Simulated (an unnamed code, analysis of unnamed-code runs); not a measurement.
# Charge state −1 of Cl_i (8-fold void) in LiCl (Fm-3m), part 2 of 2

How does the lattice of LiCl (Fm-3m) respond to Cl_i (8-fold void) at charge −1, and which states lie at the filling edge? The model is a cell of 54 host atoms with 1 Cl put in.

unnamed code; plane-wave PAW DFT, PBE; relaxation and single points of a defect supercell at fixed charge in a uniform background.

So far: Set-up; Relaxation, PBE.

## 3. Single point

Level of this step: plane-wave PAW DFT, PBE; single point of a charged defect supercell on the structure relaxed with PBE; PAW set soft_1 (unnamed code).

The relaxed structure is kept and the sampling changed to a 2×2×2 shifted mesh. This run also reports how far each state near the gap is spread.

The sampling is now a 2×2×2 shifted mesh.

The input, qm1.point/input.yaml:

```yaml
crystal:
  checkpoint: "../qm1.relax_smeared.run"
  host: checkpoint
total_charge: -1
basis:
  ecutwfc: 420
  xc_grid: 2
hamiltonian:
  xc: pbe
  pseudopotentials: { kind: paw, paw: { folder: soft_1 } }
kpoints:
  mp_grid: { grid: [2, 2, 2], shift: [0.5, 0.5, 0.5] }
scf:
  occupations: { method: fermi_dirac, width: 0.01 }
  max_iter: 80
output:
  forces: true
  eigenvalues: true
  charged_corrections:
    epsilon: 3.15
    static_epsilon: 9.35
    defect_position: [0.25, 0.916667, 0.25]
  eigenstates: { localisation: true }
  populations: true
  band_densities: [{ bands: [v1, v1] }, { bands: [c1, c1] }]
  write_density: true
  write_potential: true
  volumetric_format: npy
checkpoint:
  read: "../qm1.relax_smeared.run"
  write: "../qm1.point.run"
  compress: false
  write_wavefunctions: false
  write_every: 100000
```

Started as:

```bash
> dft run input.yaml --threads 4 --pin off --max-ram 7536MiB --backend cpu --events-out ev --progress --plain --runs-dir out
```

Numbers of over 12 decimals in the logs are rounded to 6 here.

The log of the run:

```text
[...]
crystal.checkpoint: the structure is that of <dir>, a `relax` run, at its step 6: its result, under pbe at a charge of -1 e; 55 atoms read, 0 with a starting moment; crystal.structure_sha256 for this input is
[...]
Crystal: 55 atoms, lattice volume = 921.567 Å³
Basis set: ecut = 420 eV, 18053 PW (Γ), exchange–correlation on 150×150×150 points (8 copies of the dense FFT grid, shifted against one another)
Bands: 194, of which v1, the nominal top of the filled ones, is band 139 counted from 1 (138 counted from 0)
Symmetry: 1 space group operations
[...]
k-points: 4 of 8 (time reversal used)
[...]
SCF iter   6: F=-35844.585390 eV  HF=-35844.585390 eV  |F-HF|=2.26e-9  |Δ(HF+E_count)|=   1.17e-7  Δρ=6.65e-7  dr2=7.07e-9  ethr=3.60e-11  ⟨swp⟩=8.0  Hψ=4152  notcnv=0
SCF 1 converged in 6 iterations: F = -35844.585390 eV  dr2 = 7.07e-9
[...]
SCF converged after 6 iterations
Free energy (F): -35844.585390 eV
[...]
Internal energy: -35844.585390 eV  (E = F + TS)
E sigma→0 (E₀):  -35844.585390 eV
Fermi energy:    5.751942 eV
[...]
--- Forces (eV/Å), atoms counted from 1 ---
  atom   1  Li     0.00152487    -0.01069308     0.00121547
  atom   2  Cl    -0.02547775     0.03359155    -0.02867680
  atom   3  Li    -0.01353197     0.00912085     0.00996200
  [... 6 atoms left out ...]
  atom  10  Cl    -0.00202294     0.00358854    -0.01651010
  [... 3 atoms left out ...]
  atom  14  Cl     0.03256948     0.03296441     0.02513782
  [... 1 atom left out ...]
  atom  16  Cl    -0.03284926    -0.02861732     0.02801415
  [... 2 atoms left out ...]
  atom  19  Li     0.00784474     0.01057738    -0.00986561
  [... 1 atom left out ...]
  atom  21  Li    -0.01057587    -0.01227696    -0.00857677
  [... 10 atoms left out ...]
  atom  32  Cl     0.03497655    -0.02929962    -0.03179747
  atom  33  Li     0.01136217    -0.00961044     0.00798113
  [... 21 atoms left out ...]
  atom  55  Cl    -0.00390716     0.00212285     0.00094306
  max |Σ_I F_I| component: 3.03e-6 eV/Å
--- Charged-cell corrections in eV (Makov–Payne, q = -1.000 e, ε = 3.150 of the electrons, 9.350 with the ions) ---
[...]
E_corr1          = +0.678384  (monopole, q²α_M/2εL)
  F Makov-Payne    = n/a  (the rows are of the electrons' constant alone; dft place-levels tells what screens the charge)
[...]
--- Band table (eV) ---
[...]
[... further k-points left out ...]
--- Löwdin populations: 55 sites ---
  site symbol       q [e]
     0     Li      2.3267
     1     Cl      7.6450
     2     Li      2.3142
  [... 6 atoms left out ...]
     9     Cl      7.6223
  [... 3 atoms left out ...]
    13     Cl      7.6451
  [... 1 atom left out ...]
    15     Cl      7.6452
  [... 2 atoms left out ...]
    18     Li      2.3140
  [... 1 atom left out ...]
    20     Li      2.3142
  [... 10 atoms left out ...]
    31     Cl      7.6448
    32     Li      2.3142
  [... 21 atoms left out ...]
    54     Cl      7.6191
  spilling = 0.006304 (of n_electrons = 278.000000)
--- Band densities, each state counted as filled ---
  window                                       electrons  max residual (eV)  cut levels
  bands: [v1, v1]                               2.000000             3.1e-9           0
  bands: [c1, c1]                               2.000000             3.0e-4           0
```

Wall time 1.8 min (4 threads of Arm Neoverse N1, shared host); peak memory 3.2 GiB; 6.6 min of CPU time.

In the SCF lines HF is the Harris–Foulkes energy and dr2 the Hartree energy of the density residual, in eV; the loop may stop once dr2 is under the threshold and the program's other checks hold. Hψ counts applications of the Hamiltonian.

Under PBE at a 2×2×2 shifted mesh the largest force component on this structure is 0.03 eV/Å.

From eigenstates.tsv, first k-point; energies on the run's zero. The participation number counts the atoms that a state is spread over, of 55; bands count from 0.

```csv
spin,band,energy (eV),occupation,participation,largest share on,share
both,133,2.028,2.00,9.8,Cl32,0.17
both,134,2.062,2.00,11.9,Cl14,0.15
both,135,2.072,2.00,11.1,Cl16,0.15
both,136,3.073,2.00,4.1,Cl14,0.39
both,137,3.137,2.00,5.2,Cl32,0.27
both,138,3.157,2.00,4.9,Cl16,0.32
both,139,8.246,0.00,49.3,Li11,0.03
both,140,8.608,0.00,48.6,Li43,0.03
both,141,8.911,0.00,48.4,Li47,0.04
both,142,8.913,0.00,48.5,Li47,0.04
both,143,8.935,0.00,44.7,Cl48,0.04
```

Under PBE at the first k-point of a 2×2×2 shifted mesh, the highest filled state is spread over 5 of 55 atoms, and the lowest empty one, 5.09 eV above it, is spread over 49 of 55 atoms.

Valence electrons by atom (Löwdin), nearest atoms first, with the excess over far atoms of the same element, which can also hold differences between inequivalent host sites (the log counts sites from 0):

```csv
atom,distance from the centre (Å),electrons,excess
Cl55,0.01,7.619,-0.004
Li19,2.29,2.314,-0.010
Li33,2.30,2.314,-0.010
Li21,2.30,2.314,-0.010
Li3,2.31,2.314,-0.010
Cl32,2.83,7.645,0.022
Cl14,2.84,7.645,0.023
Cl2,2.84,7.645,0.022
```

Smooth density of the highest filled band in the ac plane at fractional y = 0.917, through the centre, with atoms of Cl within 0.45 Å of it.

Ten steps, logarithmic in the rise over the least value, from '0' (0.00 Å⁻³) to '9' (0.21 Å⁻³), each cell a mean:
```
0000000000000000000000000000000
0011100000000000000001110000000
0013321000000000000001221000000
0001332100000000000001222000000
0012111100000000000000110011000
0013331000000000000000000122100
0001232100000000000000000122100
2210011100000000000000000000000
2332000000000000000000000000000
0222100000000000000000000000000
0133321000000000000000000000000
1356653100000000000000000000000
1245654200000000000000000000000
0012332100000000000000000000000
0001233332100000000000000000000
0013467875310000000000000000000
0013579998631000000000000000000
0111367788742000000000000000000
0222157998742000000000000000000
0234325899852012100001110111000
0035532578753012210000121021000
1113443235543112221000011001100
1122232112222101111000000000000
0011111100000000000000000000000
```
Columns run along a (10.9 Å), rows up along c (10.9 Å). Atoms in or near the plane, at fractional coordinates: Cl at (0.25, 0.25).

Smooth density of the lowest empty band in the ac plane at fractional y = 0.917, through the centre, with atoms of Cl within 0.45 Å of it.

Ten steps, logarithmic in the rise over the least value, from '0' (0.05 × 1e-3 Å⁻³) to '9' (4.92 × 1e-3 Å⁻³), each cell a mean:
```
7644455677777777776653578999998
8754456677777777877654367899999
8753345677766666788764246789999
9755654677766776678876357778999
8755775577876688767887557876889
7753566467876456656787654665577
5553244356777755556777776443345
3334444456667887777777777765444
4334455666667888888877778877665
5444456677766678888887667888776
5423345677766556788887556678877
6413434677776776578887467767777
7522432467776678657887557875777
7642221256776457756788755776677
6542111135667766666777776666677
6542134323456777776666778777777
6542146653245677777766677877777
6542135555323567777665556777776
5432013556521235666654345556666
4321000245421122355553367654555
4333210011111134334543246763344
4444311233333322234444444554444
4444323455455554334433567666665
5444445566666776655533578888887
```
Columns run along a (10.9 Å), rows up along c (10.9 Å). Atoms in or near the plane, at fractional coordinates: Cl at (0.25, 0.25).

Valence density in the ac plane at fractional y = 0.917, through the centre, with atoms of Cl within 0.45 Å of it. It is the smooth field of the valence electrons, not physical close to the nuclei.

Ten even steps from '0' (0.0 e/Å³) to '9' (1.7 e/Å³), each cell a mean:
```
0000000000000000000000000000000
0000000000000000000000000000000
0122210000001221000000122100000
0135541000012454200000246521000
0025764100001466410000146752000
0012554200000245421000024553100
0000122100000012210000001222100
0000000000000000000000000000000
0110000000000000000000000000000
0122100000000000000000000000000
0134310000001221000000122100000
0123321000012454200000245521000
0001211000001466410000136752000
0000000000000245421000013553100
0000011000000012210000001121100
0000234421000000000000000000000
0000279984100000000000000000000
0000169679410000000000010000000
0000026889620000000000123200000
0111002578520011110000246531000
0123210122210012321000136752000
0123320000000002332100013553100
0012211000000000122100001121100
0000000000000000000000000000000
```
Columns run along a (10.9 Å), rows up along c (10.9 Å). Atoms in or near the plane, at fractional coordinates: Cl at (0.25, 0.25).

From the caveats of place-levels on the PBE run of this state at a 2×2×2 shifted mesh, each cut to its opening words:

- charge −1: its alignment with the host at atomic sites is doubtful: the mean over the far sites moves by +0.2099 eV from their farther parts to their nearer, more than [...]
- charge −1: its displacements don't fall off away from the defect: farther atoms stand 0.035 Å off the host's places

## 4. Summary of results

| Item | Value |
| --- | --- |
| charge | −1 |
| total moment | none, the run has no spin polarisation |
| energy gained in the first finished relaxation of this state as set up | 7.99 eV, from the start as set up |
| largest displacement from the places given at the start | 0.62 Å |
| neighbours of Cl55 | Li 2.30, Li 2.30, Li 2.30, Li 2.30, Cl 2.84, Cl 2.84, Cl 2.84, Cl 2.84 Å |
| correction by place-levels, image charge and alignment (PBE) | 0.06 eV |
| highest filled state at the first k-point | spread over 5 of 55 atoms |
| lowest empty state at the first k-point | 5.09 eV above it, spread over 49 of 55 atoms |

In words: At charge −1 the cell relaxes by 7.99 eV from its start (a figure that depends in part on that start) in its first finished relaxation; after the last one (PBE) atoms stand up to 0.62 Å from the places given at the start; at the first k-point the highest filled state is spread over 5 of 55 atoms and the lowest empty one lies 5.09 eV above it. place-levels (PBE) holds charge −1 at 0 μB, and puts (0/−1) at 2.19 eV above the valence top, with a gap of 6.26 eV. The energy fell by 7.993 eV from the randomly displaced start; against the sites as typed, Cl16 ends farthest off, by 0.62 Å, once the mean shift is taken out. Against a neutral run at the same places, place-levels reads the difference in charge as narrow (1.31 Å where it is widest against the cell, wide from 1.54 Å); the carrier so read can be that of either run. Keep in mind: PBE makes the gap too small and tends to spread out bound carriers.

[Logs are printed without paths, hosts, clocks, repeated set-up lines and the standing remarks that a program may print on its own settings, such as how far it seeks lower states.]

[Hosts, paths, dates, database ids (printed as entryN), source tags and the programs' standing remarks are cut or masked in the printed files.]

[A defect's name tells the site on which it was built; relaxed atoms can leave that site.]

[For some hosts the program warned that the k-mesh of the response run may be too coarse for force constants and the static dielectric constant; such warnings are not shown here.]
